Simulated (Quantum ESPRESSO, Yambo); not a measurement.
# PbO (P4/nmm): G0W0 with and without spin-orbit coupling, part 2 of 2

Aim: spinor G0W0 for PbO (P4/nmm) beside the scalar-relativistic result.

Quantum ESPRESSO 7.5 and Yambo 5.3.0; PBE and many-body steps on it, plane waves. Known limits of the many-body steps: not at the basis limit; no spin-orbit coupling in some runs; coarse k mesh.

So far. Step 4 (Scalar-relativistic): The gap on the mesh goes from 1.14 eV to 1.23 eV, a correction of +0.09 eV. Step 5 (Empty states on the mesh, 4×4×2 mesh, 326 bands): On this mesh the gap is 1.105 eV.

The database entry behind the starting cell differs from later determinations by our own check (c about 1 % long), so it need not match the best structure at ambient conditions.

**6. Conversion and set-up**

This step: Yambo 5.3.0; conversion and set-up on PBE with spin-orbit coupling, plane waves, norm-conserving pseudopotentials.

Started as:

```
> (cd o/x.save; p2y > p2y.log; mv SAVE ../..); yambo > setup.log
```

What it wrote:

```text
 Yambo, version 5.3.0

 [02] CORE Variables Setup
 =========================

  [02.01] Unit cells
  ==================

  Cell kind             :  Unknown
  Atoms in the cell     :  Pb  O
  number of Pb atoms    :  2
  number of O  atoms    :  2

  List of atomic masses
  Mass of Pb    :  207.2000
  Mass of O     :  15.99900

  List of atomic coordinates    : [cc]
  Pb1       :  0.000000  3.741658  2.285182  order 1
  Pb2       :  3.741658  0.000000  7.295730  order 2
  O1       :  0.000000  0.000000  0.000000  order 3
  O2       :  3.741658  3.741658  0.000000  order 4

[...]
K/Q-points units:
 rlu = crystal or reduced units; cc = cartesian coordinates; iku = interal k-units

 Q [ 1]         [rlu]:  0.000000  0.000000  0.000000
 Q [ 2]         [rlu]:  0.000000  0.000000 -0.500000
 Q [ 3]         [rlu]:  0.000000  0.250000  0.000000
[...]
Q [ 8]         [rlu]:  0.250000  0.250000 -0.500000
 Q [ 9]         [rlu]:  0.250000 -0.500000  0.000000
 Q [10]         [rlu]:  0.250000 -0.500000 -0.500000
 Q [11]         [rlu]: -0.500000 -0.500000  0.000000
 Q [12]         [rlu]: -0.500000 -0.500000 -0.500000

  [03.01] X indexes
  =================

   [03.01.01] Sigma indexes
   ========================

 [06] Game Over & Game summary
```

**7. With spin-orbit coupling**

This step: G0W0 on PBE with spin-orbit coupling, plane waves, norm-conserving pseudopotentials.

File gw4.in:

```
HF_and_locXC
gw0
dyson
ppa
em1d
rim_cut
RandQpts= 1000000
RandGvec= 1 RL
EXXRLvcs= 76 Ry
VXCRLvcs= 304 Ry
Chimod= "HARTREE"
% BndsRnXp
 1 | 326 |
%
NGsBlkXp= 11.5 Ry
% LongDrXp
 1 | 1 | 1 |
%
% GbndRnge
 1 | 326 |
%
DysSolver= "n"
ExtendOut
PPAPntXp= 27.21138 eV
% QPkrange
 1 | 1 | 53 | 60 |
 11 | 11 | 53 | 60 |
%
```

Started as:

```
> OMP_NUM_THREADS=2 mpirun -n 4 yambo -F gw4.in -J gw4 -C gw4 > gw4.log
```

What it wrote:

```text
 Yambo, version 5.3.0

 [02] CORE Variables Setup
 =========================

  [... cell, symmetries and grids as in the set-up ...]

  [02.05] Energies & Occupations
  ==============================

  [X] === General ===
  [X] Electronic Temperature                        :  0.000000  0.000000 [eV K]
  [X] Bosonic    Temperature                        :  0.000000  0.000000 [eV K]
  [X] Finite Temperature mode                       : no
  [X] El. density                                   :  0.70435E+24 [cm-3]
  [X] Fermi Level                                   :  10.45266 [eV]

  [X] === Gaps and Widths ===
  [X] Conduction Band Min                           :  1.104844 [eV]
  [X] Valence Band Max                              :  0.000000 [eV]
  [X] Filled Bands                                  :   56
  [X] Empty Bands                                   :    57   326
  [X] Direct Gap                                    :  2.180416 [eV]
  [X] Direct Gap localized at k                     :  11
  [X] Indirect Gap                                  :  1.104844 [eV]
  [X] Indirect Gap between kpts                     :   1  11
  [X] Last valence band width                       :  1.751331 [eV]
  [X] 1st conduction band width                     :  2.117097 [eV]

 [03] Transferred momenta grid and indexing
 ==========================================

 IBZ Q-points                                      :  12
 BZ  Q-points                                      :   32

 K/Q-points units:
 rlu = crystal or reduced units; cc = cartesian coordinates; iku = interal k-units

 Q [ 1]         [rlu]:  0.000000  0.000000  0.000000
 Q [ 2]         [rlu]:  0.000000  0.000000 -0.500000
 Q [ 3]         [rlu]:  0.000000  0.250000  0.000000
[...]
NLCC RL compoments                               :   48109
  PP Number of Atomic Species                      :  2
  NLCC RL compoments                               :   48109

 [xc] E_xc :  -38.87381 [Ha]
      E_xc :  -77.74762 [Ry]

  Local XC kind (lXC) : Perdew, Burke & Ernzerhof(X)+Perdew, Burke & Ernzerhof(C)
  Non-Local XC kind (nlXC) : Hartree-Fock

  Corrections @ K [1] :  [eV]
 <53|nlXC|53> = -24.38908 -0.99448E-17 <53|lXC|53> = -19.74897 -0.29503E-17
 <54|nlXC|54> = -24.38908  0.51537E-17 <54|lXC|54> = -19.74897  0.51630E-17
 <55|nlXC|55> = -20.36990 -0.57857E-17 <55|lXC|55> = -18.07554 -0.59005E-17
[...]
Corrections @ K [11] :  [eV]
[...]
<59|nlXC|59> = -7.230129 -0.26578E-18 <59|lXC|59> = -10.48738  0.23602E-16
 <60|nlXC|60> = -7.230149  0.54207E-17 <60|lXC|60> = -10.48738 -0.59005E-16

 [08] Dyson equation: Newton solver
 ==================================

  [08.01] G0W0 (W PPA)
  ====================

  [  GW  ] Bands range     :     1   326
  [GW/PPA] G damping       :  0.100000 [eV]

  QP @ state[ 1 ] K range:  1  1
  QP @ state[ 1 ] b range:   53   60
  QP @ state[ 2 ] K range:  11  11
  QP @ state[ 2 ] b range:   53   60

   Sc/G bands                                       :     1   326
   Sc/G damping                                     :  0.100000 ev
   Sc bands terminator                              : no
   Sx RL components                                 :   6039

   QP @ state[ 1 ] K range                          :  1  1
   QP @ state[ 1 ] b range                          :   53   60
   QP @ state[ 2 ] K range                          :  11  11
   QP @ state[ 2 ] b range                          :   53   60
   GF energies kind                                 : Perdew, Burke & Ernzerhof(X)+Perdew, Burke & Ernzerhof(C)
   GF WF`s kind                                     : Perdew, Burke & Ernzerhof(X)+Perdew, Burke & Ernzerhof(C)
   Xs energies kind                                 : Perdew, Burke & Ernzerhof(X)+Perdew, Burke & Ernzerhof(C)
   Xs WF`s kind                                     : Perdew, Burke & Ernzerhof(X)+Perdew, Burke & Ernzerhof(C)

 [11] Game Over & Game summary
```

This step gave:

```
G0W0 gap on the points computed              : 1.209 eV
starting gap on the mesh                     : 1.105 eV
k of the valence top                         : 0, 0, 0
k of the conduction bottom                   : -0.5, -0.5, 0
least direct G0W0 gap on the computed points : 2.155 eV
Z at the valence top                         : 0.7870
Z at the conduction bottom                   : 0.8332
```

Against G0W0 in Yambo (4×4×2 mesh, 163 bands, screening to 156.5 eV, Godby-Needs plasmon pole), the gap moves by −0.020 eV.

**8. The runs together**

```csv
run,mesh,bands,screening cutoff (eV),DFT gap (eV),gap on the mesh (eV),direct (eV)
scalar-relativistic,4×4×2,163,156.5,1.140,1.229,2.111
with spin-orbit coupling,4×4×2,326,156.5,1.105,1.209,2.155
```

**9. Results**

* scalar-relativistic: 1.229 eV
* with spin-orbit coupling: 1.209 eV
* known limits: not at the basis limit; no spin-orbit coupling in some runs; coarse k mesh

**Reading.** With spin-orbit coupling: −0.020 eV against scalar-relativistic, −0.035 eV of it in the start. Bands and cutoff are finite, so the gap is not at the basis limit. The miss can reach some tenths of an eV and take either sign; the mesh is an error of its own. In the G0W0 runs levels were corrected at 2 k points alone, so a gap called «on the mesh» is the least over those, and an edge elsewhere would be missed. The 4×4×2 mesh is coarse for this cell, which bears on the long-range parts of exchange and screening.

[Paths, hosts, dates, memory and timing lines, banners, echoed tables and standing remarks are left out of the program output.]

[Logs are printed without paths, hosts, clocks, repeated set-up lines and the standing remarks that a program may print on its own settings, such as how far it seeks lower states.]

[Runs of the session that timed out or met a known fault of the program may be left out.]

[Hosts, paths, dates, database ids (printed as entryN), source tags and the programs' standing remarks are cut or masked in the printed files.]
